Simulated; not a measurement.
## A hole started on a pair of O atoms pulled together in Al2O3 (R-3c)

Question: is an added hole in Al2O3 (R-3c) a free carrier or a small polaron? The trial puts it on a pair of O atoms pulled together. The model is a cell of 80 host atoms; several levels of theory are compared, with their cost.

Program: an electronic-structure code. Level of theory: plane-wave PAW DFT, PBE+U; relaxation of all atoms of a supercell at fixed charge in a uniform background. Results are calculated unless marked as measured.

## 1. Set-up

The cell holds 80 atoms: 32 Al and 48 O. Cell: a = 10.363 Å, b = 10.363 Å, c = 10.363 Å, α = 55.3°, β = 55.3°, γ = 55.3°. It derives from Al2O3 (space group R-3c). Nearest the centre at fractional (0.702, 0.125, 0.548): O80 at 1.08 Å, O49 at 1.08 Å, Al53 at 1.53 Å, Al54 at 1.53 Å, O16 at 2.21 Å, Al41 at 2.33 Å, Al62 at 2.33 Å, O45 at 2.38 Å. The cell carries charge +1.

Known beforehand: the electronic dielectric constant, (3.30, 3.30, 3.26), and the static one, (9.72, 9.72, 11.81), from a response run on this crystal (DFPT, PBEsol) at that run's own cell.

The cell's shortest repeat is 9.6 Å.

The centre named in tables marks the trial (a pair of O atoms pulled together), and distances without another origin count from it. The distances above are those of the displaced start.

## 2. Relaxation with the hole, PBE+U (8 eV)

A Hubbard term on the orbitals that would hold the carrier penalises fractional filling; its size is not known beforehand, so several values are tried from the same distorted start. U acts on O p 8.0 eV. A carrier doesn't trap itself from the perfect lattice, where equivalent sites compete, so the atoms around the trial site start displaced and the spin starts there. The total moment is locked to that of one carrier.

qp1_M1_trap.U8relax/input.yaml reads:

```yaml
crystal:
  lattice:
    - [4.80856007, 2.77622345, 8.74991451]
    - [-4.80856007, 2.77622345, 8.74991451]
    - [0.0, -5.5524469, 8.74991451]
  atoms:
    - { symbol: Al, position: [0.323938, 0.323938, 0.323938] }
    - { symbol: Al, position: [0.426062, 0.426062, 0.426062] }
    - { symbol: Al, position: [0.073938, 0.073938, 0.073938] }
    - { symbol: Al, position: [0.176062, 0.176062, 0.176062] }
    - { symbol: O, position: [0.221918, 0.028082, 0.375] }
    - { symbol: O, position: [0.471918, 0.125, 0.278082] }
    - { symbol: O, position: [0.028082, 0.375, 0.221918] }
    - { symbol: O, position: [0.375, 0.221918, 0.028082] }
    - { symbol: O, position: [0.125, 0.278082, 0.471918] }
    - { symbol: O, position: [0.278082, 0.471918, 0.125] }
    - { symbol: Al, position: [0.323938, 0.323938, 0.823938] }
    - { symbol: Al, position: [0.426062, 0.426062, 0.926062] }
    - { symbol: Al, position: [0.073938, 0.073938, 0.573938] }
    - { symbol: Al, position: [0.176062, 0.176062, 0.676062] }
    - { symbol: O, position: [0.221918, 0.028082, 0.875] }
    - { symbol: O, position: [0.471918, 0.125, 0.778082] }
    - { symbol: O, position: [0.028082, 0.375, 0.721918] }
    - { symbol: O, position: [0.375, 0.221918, 0.528082] }
    - { symbol: O, position: [0.125, 0.278082, 0.971918] }
    - { symbol: O, position: [0.278082, 0.471918, 0.625] }
    - { symbol: Al, position: [0.323938, 0.823938, 0.323938] }
    - { symbol: Al, position: [0.426062, 0.926062, 0.426062] }
    - { symbol: Al, position: [0.073938, 0.573938, 0.073938] }
    - { symbol: Al, position: [0.176062, 0.676062, 0.176062] }
    - { symbol: O, position: [0.221918, 0.528082, 0.375] }
    - { symbol: O, position: [0.471918, 0.625, 0.278082] }
    - { symbol: O, position: [0.028082, 0.875, 0.221918] }
    - { symbol: O, position: [0.375, 0.721918, 0.028082] }
    - { symbol: O, position: [0.125, 0.778082, 0.471918] }
    - { symbol: O, position: [0.278082, 0.971918, 0.125] }
    - { symbol: Al, position: [0.323938, 0.823938, 0.823938] }
    - { symbol: Al, position: [0.426062, 0.926062, 0.926062] }
    - { symbol: Al, position: [0.073938, 0.573938, 0.573938] }
    - { symbol: Al, position: [0.176062, 0.676062, 0.676062] }
    - { symbol: O, position: [0.221918, 0.528082, 0.875] }
    - { symbol: O, position: [0.471918, 0.625, 0.778082] }
    - { symbol: O, position: [0.028082, 0.875, 0.721918] }
    - { symbol: O, position: [0.375, 0.721918, 0.528082] }
    - { symbol: O, position: [0.125, 0.778082, 0.971918] }
    - { symbol: O, position: [0.278082, 0.971918, 0.625] }
    - { symbol: Al, position: [0.823938, 0.323938, 0.323938] }
    - { symbol: Al, position: [0.926062, 0.426062, 0.426062] }
    - { symbol: Al, position: [0.573938, 0.073938, 0.073938] }
    - { symbol: Al, position: [0.676062, 0.176062, 0.176062] }
    - { symbol: O, position: [0.721918, 0.028082, 0.375] }
    - { symbol: O, position: [0.971918, 0.125, 0.278082] }
    - { symbol: O, position: [0.528082, 0.375, 0.221918] }
    - { symbol: O, position: [0.875, 0.221918, 0.028082] }
    - { symbol: O, position: [0.636941, 0.254254, 0.483804], spin: 0.5 }
    - { symbol: O, position: [0.778082, 0.471918, 0.125] }
    - { symbol: Al, position: [0.823938, 0.323938, 0.823938] }
    - { symbol: Al, position: [0.926062, 0.426062, 0.926062] }
    - { symbol: Al, position: [0.573938, 0.073938, 0.573938] }
    - { symbol: Al, position: [0.676062, 0.176062, 0.676062] }
    - { symbol: O, position: [0.721918, 0.028082, 0.875] }
    - { symbol: O, position: [0.971918, 0.125, 0.778082] }
    - { symbol: O, position: [0.528082, 0.375, 0.721918] }
    - { symbol: O, position: [0.875, 0.221918, 0.528082] }
    - { symbol: O, position: [0.625, 0.278082, 0.971918] }
    - { symbol: O, position: [0.778082, 0.471918, 0.625] }
    - { symbol: Al, position: [0.823938, 0.823938, 0.323938] }
    - { symbol: Al, position: [0.926062, 0.926062, 0.426062] }
    - { symbol: Al, position: [0.573938, 0.573938, 0.073938] }
    - { symbol: Al, position: [0.676062, 0.676062, 0.176062] }
    - { symbol: O, position: [0.721918, 0.528082, 0.375] }
    - { symbol: O, position: [0.971918, 0.625, 0.278082] }
    - { symbol: O, position: [0.528082, 0.875, 0.221918] }
    - { symbol: O, position: [0.875, 0.721918, 0.028082] }
    - { symbol: O, position: [0.625, 0.778082, 0.471918] }
    - { symbol: O, position: [0.778082, 0.971918, 0.125] }
    - { symbol: Al, position: [0.823938, 0.823938, 0.823938] }
    - { symbol: Al, position: [0.926062, 0.926062, 0.926062] }
    - { symbol: Al, position: [0.573938, 0.573938, 0.573938] }
    - { symbol: Al, position: [0.676062, 0.676062, 0.676062] }
    - { symbol: O, position: [0.721918, 0.528082, 0.875] }
    - { symbol: O, position: [0.971918, 0.625, 0.778082] }
    - { symbol: O, position: [0.528082, 0.875, 0.721918] }
    - { symbol: O, position: [0.875, 0.721918, 0.528082] }
    - { symbol: O, position: [0.625, 0.778082, 0.971918] }
    - { symbol: O, position: [0.766141, 0.995746, 0.613113], spin: 0.5 }
  host:
    repeats: [2, 2, 2]
    atoms:
      - { symbol: Al, position: [0.647875, 0.647875, 0.647875] }
      - { symbol: Al, position: [0.852125, 0.852125, 0.852125] }
      # ... 8 more atoms of the perfect host
total_charge: 1
basis:
  ecutwfc: 420
  xc_grid: 2
hamiltonian:
  xc: pbe
  hubbard: { sites: [{ species: O, l: p, u_eff: 8.0 }] }
kpoints:
  mp_grid: { grid: [1, 1, 1] }
magnetization:
  spin_polarized: true
  initial_magnetization: 1
  spin_locking: { lock_magnetization: hard }
scf:
  occupations: { method: fixed }
  max_iter: 60
output:
  forces: true
  charged_corrections:
    epsilon: [3.3, 3.3, 3.26]
    static_epsilon: [9.72, 9.72, 11.81]
    defect_position: [0.701541, 0.125, 0.548459]
relax:
  f_tol: 0.02
  max_steps: 60
  random_displacement: { amplitude: 0.02, seed: 305 }
checkpoint:
  write: "../qp1_M1_trap.U8relax.run"
  compress: false
  write_wavefunctions: true
  write_every: 100000
```

Launch:

```
dft run input.yaml --threads 8 --pin off --max-ram 17899MiB --backend cpu --events-out ev --progress --plain --runs-dir out
```

Numbers of over 12 decimals in the logs are rounded to 6 here.

The log of the run:

```text
[... repeated set-up lines and file paths are left out, and long positions are rounded to six places ...]
Al: projections on atomic orbitals take those of the free atom [Ne] 3s2 3p1, of charge +0.00 (hamiltonian.pseudopotentials.projection_atoms); the dataset's partial waves leave at most 3.3e-8 of an orbital's norm unspanned inside its sphere
O: projections on atomic orbitals take those of the free atom [He] 2s2 2p4, of charge +0.00 (hamiltonian.pseudopotentials.projection_atoms); the dataset's partial waves leave at most 1.9e-8 of an orbital's norm unspanned inside its sphere
Engine: dft, aarch64-unknown-linux-gnu
Pseudopotentials: kind: paw
Pseudopotential: Al, paw, valence charge 3, recommended cutoff 420 eV (normal), Al.paw
Pseudopotential: O, paw, valence charge 6, recommended cutoff 420 eV (normal), O.paw
Functional definition: PBE
  parameter kappa = 0.804
  parameter beta = 0.066725
  exchange = pbe_x(kappa = kappa, mu = beta*pi^2/3)
  correlation = pbe_c(beta = beta)
Crystal: 80 atoms, lattice volume = 700.849 Å³
Basis set: ecut = 420 eV, 13757 PW (Γ), exchange–correlation on 144×144×144 points (8 copies of the dense FFT grid, shifted against one another)
Bands: 272, of which v1, the nominal top of the filled ones, is band 192 counted from 1 (191 counted from 0)
Symmetry: 1 space group operations
k-points: 1
Non-local potential: Al, projectors of the file, l = 0: 2, l = 1: 2, l = 2: 1
Non-local potential: O, projectors of the file, l = 0: 2, l = 1: 2, l = 2: 1
PAW form: soft (Blöchl's): semilocal exchange-correlation on the pseudo side does not see the compensation charge
PAW one-centre angular grid: Al, 110 points (default); XC on 64 Gauss nodes
PAW one-centre angular grid: O, 110 points (default); XC on 64 Gauss nodes
Initial density: superposition of atomic densities (chi_scale 0.1, normalization cell, long waves kept (reshape's long-wave potential 0.03 eV rms))
Starting moments: Σ|m| = 1 μB on 2 of 80 sites
Initial wavefunctions: pseudopotential atomic-orbital guess
Functional: x = pbe(κ = 0.804, μ = 0.219515), c = pbe(β = 0.066725)
SCF iter   1: F=—  HF=-44425.541270 eV  |F-HF|=—  |Δ(HF+E_count)|=         —  Δρ=7.56e-2 (↑7.54e-2 ↓7.56e-2)  dr2=1.52e2  dr2_m=2.38e-1  M=1.000 μB ∫|m|=1.149 μB  β_m=0.30  ethr=3.10e-3  ⟨swp⟩=5.0  Hψ=1631  notcnv=0  defer=154
preconditioner: auto → Resta (q_TF=auto, 2.467 Å⁻¹)  ε∞=3.1  [insulator: Δε(μ)=0.622 eV  Ē_g=18.945 eV  n_scr=174 (ndim 8)  ℏωp=27.5 eV  f_vac=0.000  ε∞_Penn≈3.1]
spin=Collinear: Resta preconditioning applied to the charge; magnetization (m = ρ↑ − ρ↓) channel mixes plain (no charge-response kernel on spin).
SCF iter   2: F=—  HF=-44418.801851 eV  |F-HF|=—  |Δ(HF+E_count)|=    6.74e0  Δρ=3.84e-2 (↑3.81e-2 ↓3.84e-2)  dr2=4.31e1  dr2_m=1.13e-1  M=1.000 μB ∫|m|=1.146 μB  β_m=0.49  ethr=3.10e-3  ⟨swp⟩=2.5  Hψ=948  notcnv=0  defer=157
SCF iter   3: F=—  HF=-44428.192916 eV  |F-HF|=—  |Δ(HF+E_count)|=    9.39e0  Δρ=1.26e-2 (↑1.23e-2 ↓1.26e-2)  dr2=2.82e0  dr2_m=1.83e-2  M=1.000 μB ∫|m|=1.190 μB  β_m=0.65  ethr=3.10e-3  ⟨swp⟩=3.0  Hψ=872  notcnv=0  defer=156
SCF iter   4: F=—  HF=-44429.445104 eV  |F-HF|=—  |Δ(HF+E_count)|=    1.25e0  Δρ=3.06e-3 (↑2.59e-3 ↓3.06e-3)  dr2=1.07e-1  dr2_m=1.08e-3  M=1.000 μB ∫|m|=1.157 μB  β_m=0.73  ethr=7.37e-4  ⟨swp⟩=3.5  Hψ=907  notcnv=0  defer=155
SCF iter   5: F=—  HF=-44429.490943 eV  |F-HF|=—  |Δ(HF+E_count)|=   4.58e-2  Δρ=1.08e-3 (↑9.65e-4 ↓1.08e-3)  dr2=1.79e-2  dr2_m=2.88e-4  M=1.000 μB ∫|m|=1.158 μB  β_m=0.72  ethr=2.79e-5  ⟨swp⟩=3.0  Hψ=866  notcnv=0  defer=157
SCF iter   6: F=—  HF=-44429.498419 eV  |F-HF|=—  |Δ(HF+E_count)|=   7.48e-3  Δρ=3.52e-4 (↑1.80e-4 ↓3.52e-4)  dr2=8.60e-4  dr2_m=1.77e-4  M=1.000 μB ∫|m|=1.164 μB  β_m=0.86  ethr=4.67e-6  ⟨swp⟩=3.0  Hψ=783  notcnv=0  defer=157
SCF iter   7: F=—  HF=-44429.500418 eV  |F-HF|=—  |Δ(HF+E_count)|=   2.00e-3  Δρ=2.31e-4 (↑6.94e-5 ↓2.31e-4)  dr2=2.78e-4  dr2_m=9.91e-5  M=1.000 μB ∫|m|=1.166 μB  β_m=0.93  ethr=2.25e-7  ⟨swp⟩=2.0  Hψ=856  notcnv=0  defer=157
SCF iter   8: F=—  HF=-44429.501162 eV  |F-HF|=—  |Δ(HF+E_count)|=   7.44e-4  Δρ=1.43e-4 (↑1.06e-4 ↓1.43e-4)  dr2=1.80e-4  dr2_m=2.62e-5  M=1.000 μB ∫|m|=1.168 μB  β_m=0.96  ethr=7.25e-8  ⟨swp⟩=3.0  Hψ=927  notcnv=0  defer=157
SCF iter   9: F=—  HF=-44429.501356 eV  |F-HF|=—  |Δ(HF+E_count)|=   1.93e-4  Δρ=1.22e-4 (↑4.74e-5 ↓1.22e-4)  dr2=1.41e-4  dr2_m=2.02e-5  M=1.000 μB ∫|m|=1.169 μB  β_m=0.98  ethr=4.71e-8  ⟨swp⟩=2.0  Hψ=776  notcnv=0  defer=157
SCF iter  10: F=—  HF=-44429.501465 eV  |F-HF|=—  |Δ(HF+E_count)|=   1.09e-4  Δρ=7.38e-5 (↑5.11e-5 ↓7.38e-5)  dr2=6.30e-5  dr2_m=7.43e-6  M=1.000 μB ∫|m|=1.169 μB  β_m=0.99  ethr=3.69e-8  ⟨swp⟩=3.0  Hψ=780  notcnv=0  defer=157
SCF iter  11: F=—  HF=-44429.501508 eV  |F-HF|=—  |Δ(HF+E_count)|=   4.32e-5  Δρ=1.04e-4 (↑3.11e-5 ↓1.04e-4)  dr2=1.17e-4  dr2_m=1.21e-5  M=1.000 μB ∫|m|=1.169 μB  β_m=0.94  ethr=1.64e-8  ⟨swp⟩=2.0  Hψ=866  notcnv=0  defer=157
SCF iter  12: F=—  HF=-44429.501531 eV  |F-HF|=—  |Δ(HF+E_count)|=   2.30e-5  Δρ=7.12e-5 (↑1.27e-5 ↓7.12e-5)  dr2=4.22e-5  dr2_m=8.10e-6  M=1.000 μB ∫|m|=1.169 μB  β_m=0.97  ethr=1.64e-8  ⟨swp⟩=2.5  Hψ=919  notcnv=0  defer=157
[...]
relax step   8: F+E_penalty+E_count = -44431.82599558 eV  Δ(F+E_penalty+E_count) = +1.476e-1 eV  max|allowed force component| = 7.841e-1 eV/Å  Δτ_max = 0.0599 Å  (12 SCF iters, dr2 threshold 4.91e-7 eV, rejected (line search))
relax step   9: F+E_penalty+E_count = -44431.97759368 eV  Δ(F+E_penalty+E_count) = -3.970e-3 eV  max|allowed force component| = 4.544e-2 eV/Å  Δτ_max = 0.0142 Å  (14 SCF iters, accepted)
relax step  10: F+E_penalty+E_count = -44431.97846790 eV  Δ(F+E_penalty+E_count) = -8.742e-4 eV  max|allowed force component| = 3.624e-2 eV/Å  Δτ_max = 0.0078 Å  (8 SCF iters, dr2 threshold 5.43e-7 eV, accepted)
relax step  11: F+E_penalty+E_count = -44431.96891648 eV  Δ(F+E_penalty+E_count) = +9.551e-3 eV  max|allowed force component| = 1.800e-1 eV/Å  Δτ_max = 0.0107 Å  (12 SCF iters, rejected (line search))
[...]
relax step  12: F+E_penalty+E_count = -44431.97894912 eV  Δ(F+E_penalty+E_count) = -4.812e-4 eV  max|allowed force component| = 1.615e-2 eV/Å  Δτ_max = 0.0052 Å  (12 SCF iters, accepted)
NSCF: frozen V_eff on 1 k-points
the band table was solved once a step of the walk had ended and its energy, with any forces and stress, was formed, with the checks that follow a solve (2285 applications of the Hamiltonian). They found nothing against the state; [...]
SCF converged after 12 iterations
Stability checked in part: among states of this total moment the steps that led to this state did not find it unstable. No probe was made; neither looks for a lower state of another moment (fixed_total_moment; see scf.lower_state_search)
Magnetization: 1.0000 μB (192.0000 up, 191.0000 down)
Absolute magnetization: 1.0751 μB (∫|ρ↑−ρ↓|, with the PAW one-centre terms)
Spin contamination: 0.0027 ħ² per cell (⟨S²⟩ above its minimum at these occupations)
Per-site moments (μB) at R_I (Å): [(9.775892767945138e-7, 0.768237), (-1.4209259259102368e-5, 0.763371), (-1.0666136882116757e-5, 0.765592), [... 77 left out ...]
Free energy (F): -44431.978949 eV
Harris-Foulkes:  -44431.978949 eV  (|F-HF|=4.91e-9)
Internal energy: -44431.978949 eV  (E = F + TS)
E sigma→0 (E₀):  -44431.978949 eV
Fermi energy:    5.190949 (↑ 5.190949, ↓ 5.190943) eV
--- Per-component energies (eV) ---
  E_band       = -100.100494
  E_kinetic    = 9529.258021
  E_local      = -16387.512183  (includes V_loc(G=0)·N_el)
  E_nonlocal   = 2603.455116
  E_hartree    = 6187.383130
  E_xc         = -4889.670947
  E_vxc        = -5552.163896  (∫ρ·V_xc dr)
  E_hubbard    = 121.375461  (on-site DFT+U / exact-exchange correction)
  E_vhub       = -766.850500  (the Hubbard potential's part of the band-sum identity)
  E_paw        = -22601.944982  (= ΣΔE_a)
  E_vpaw       = -1901.180070  (= ΣTr[D̂ρ^β])
  E_aug_tail   = 0.126619  (compensation charges beyond the density's cutoff)
  E_ewald      = -18994.449184
  E_smearing   = -0.000000  (= −TS)
  E_closure    = -0.000000  (closes the sum)
  E_deformation_potential = 18.160072  (in the stress; not in F)
  Σ components = -44431.978949   (vs F -44431.978949, Δ=0.00e0)
--- Forces (eV/Å), atoms counted from 1 ---
  atom   1  Al     0.00297038     0.00103316     0.00154090
  atom   2  Al    -0.00131069     0.00355561     0.00096671
  [... 13 atoms left out ...]
  atom  16  O     -0.00354567    -0.00030550     0.00407190
  [... 24 atoms left out ...]
  atom  41  Al    -0.00564060    -0.00420034     0.00063321
  [... 3 atoms left out ...]
  atom  45  O      0.00282324    -0.00262863     0.00359306
  atom  46  O     -0.00022733     0.00107910    -0.00222065
  [... 2 atoms left out ...]
  atom  49  O      0.00292582    -0.00519668     0.00181065
  [... 3 atoms left out ...]
  atom  53  Al    -0.00625601     0.00299154    -0.01468213
  atom  54  Al     0.01088238     0.00243073    -0.01615149
  [... 3 atoms left out ...]
  atom  58  O     -0.00839163     0.00721796     0.00902382
  [... 3 atoms left out ...]
  atom  62  Al    -0.00323738    -0.00875561    -0.00556419
  [... 17 atoms left out ...]
  atom  80  O     -0.00065210     0.00275042     0.01521004
  max |Σ_I F_I| component: 1.37e-5 eV/Å
--- Charged-cell corrections in eV (Makov–Payne, q = +1.000 e, ε = [9.720, 9.720, 11.810]) ---
  F (periodic)     = -44431.978949  (uncorrected; the corrections below are reported, never added to it)
  E_corr1          = +0.225711  (monopole, q²α_M/2ε̄L, of the cell on which ε is isotropic)
  F Makov-Payne    = -44431.753239  (F + E_corr1; no measured alignment; for a localised charge, not one spread in a band: unchecked)
  no potential alignment in this run, which stands beside a crystal: run the host's input off dft write-host-input, and read the two finished runs by dft place-levels (neither reads a slab, a wire or a sheet, whose cell leaves a vacuum)
--- Band table (eV) ---
  k-point 0 ↑: bands = ["-11.5996", "-10.8898", "-10.1134", "-10.0331", [... 264 left out ...] "20.1424", "20.1744", "20.2727", "20.2879"]
  k-point 0 ↓: bands = ["-11.0567", "-10.2336", "-10.1088", "-10.0304", [... 264 left out ...] "20.1499", "20.1840", "20.2842", "20.2962"]
Occupation matrices written to <dir>
--- Relaxed structure (12 steps of the walk, 10 accepted, 0 SCFs on fresh bases) ---
  F+E_penalty+E_count = -44431.97894912 eV   max|allowed force component| = 1.615e-2 eV/Å
  atoms:
    - { symbol: Al, position: [0.320970, 0.324387, 0.323669] }
    - { symbol: Al, position: [0.423869, 0.430383, 0.424027] }
    [... 13 atoms left out ...]
    - { symbol: O, position: [0.476811, 0.125832, 0.775531] }
    [... 24 atoms left out ...]
    - { symbol: Al, position: [0.823586, 0.319278, 0.325908] }
    [... 3 atoms left out ...]
    - { symbol: O, position: [0.721717, 0.028774, 0.375031] }
    - { symbol: O, position: [0.972239, 0.121792, 0.279185] }
    [... 2 atoms left out ...]
    - { symbol: O, position: [0.624147, 0.272905, 0.474816] }
    [... 3 atoms left out ...]
    - { symbol: Al, position: [0.561688, 0.085014, 0.565271] }
    - { symbol: Al, position: [0.664180, 0.189170, 0.685368] }
    [... 3 atoms left out ...]
    - { symbol: O, position: [0.869476, 0.213047, 0.534336] }
    [... 3 atoms left out ...]
    - { symbol: Al, position: [0.939392, 0.919051, 0.409065] }
    [... 17 atoms left out ...]
    - { symbol: O, position: [0.798385, 0.950409, 0.624880] }
```

Elapsed: 1.7 min, on 8 threads of Arm Neoverse V2, shared host; peak memory 1.5 GiB; 13 min of CPU time.

Relaxation path:

```tsv
step	energy less that of the first step (eV)	largest force component (eV/Å)
1	0.0000	2.8743
2	-1.1019	2.5518
3	-1.8267	1.2017
4	-2.2031	0.8730
5	-2.4044	0.7225
6	-2.4643	0.1158
7	-2.4714	0.0886
8	-2.3238	0.7841
9	-2.4754	0.0454
10	-2.4762	0.0362
11	-2.4667	0.1800
12	-2.4767	0.0162
```

Relaxation steps 8, 11 were tried and not accepted.

The atoms that moved most (Å, from the sites as typed, ahead of the random displacement):

```tsv
atom	dx	dy	dz	length
O80	0.374	-0.100	-0.011	0.387
Al62	0.099	0.113	-0.093	0.177
Al71	0.095	-0.110	0.093	0.172
O49	-0.150	0.068	-0.027	0.167
Al54	-0.119	-0.047	0.093	0.158
Al53	-0.111	0.046	-0.085	0.148
O58	0.017	-0.073	-0.070	0.103
O77	0.016	0.070	0.067	0.098
```

The moves above count from the input, in which the atoms at the trial site were already displaced.

The atoms nearest to the centre after the run:

```tsv
atom	distance (Å)
O49	1.241
O80	1.454
Al53	1.618
Al54	1.662
O16	2.173
O58	2.291
Al41	2.294
O45	2.376
```

Largest moments: 0.79 μB on O80, 0.01 μB on O58 and 0.01 μB on O77. The sizes of the moments in the atoms' spheres add to about 0.9 μB, shared by 1.2 atoms in effect, 100 % of it within 3.2 Å of the largest: the carrier is localised at or next to the trial site.

## 3. The states that it is compared with

Its energy has a meaning only beside the cell without the carrier and the carrier left in the undistorted cell, under the same functional.

Times on 8 threads of Arm Neoverse V2, shared host:

```tsv
charge	start	kind	largest moment on one atom (μB)	time
0	ideal sites	relaxation	-	13 s
+1	the relaxed neutral cell	single point	0.02	8.9 s
```

Distances from O80, which holds the largest moment, without and with the hole:

```tsv
atom	without (Å)	with (Å)	change (Å)
Al71	1.87	1.96	0.09
Al62	1.87	1.95	0.08
Al53	2.00	2.28	0.28
Al54	2.00	2.30	0.30
```

Among the unlike neighbours of O80, the distance changes most, or as much as any, to Al54, from 2.00 to 2.30 Å.

[end of part 1 of 3]

[Logs are printed without paths, hosts, clocks, repeated set-up lines and the standing remarks that a program may print on its own settings, such as how far it seeks lower states.]

[Hosts, paths, dates, database ids (printed as entryN), source tags and the programs' standing remarks are cut or masked in the printed files.]

[For some hosts the program warned that the k-mesh of the response run may be too coarse for force constants and the static dielectric constant; such warnings are not shown here.]
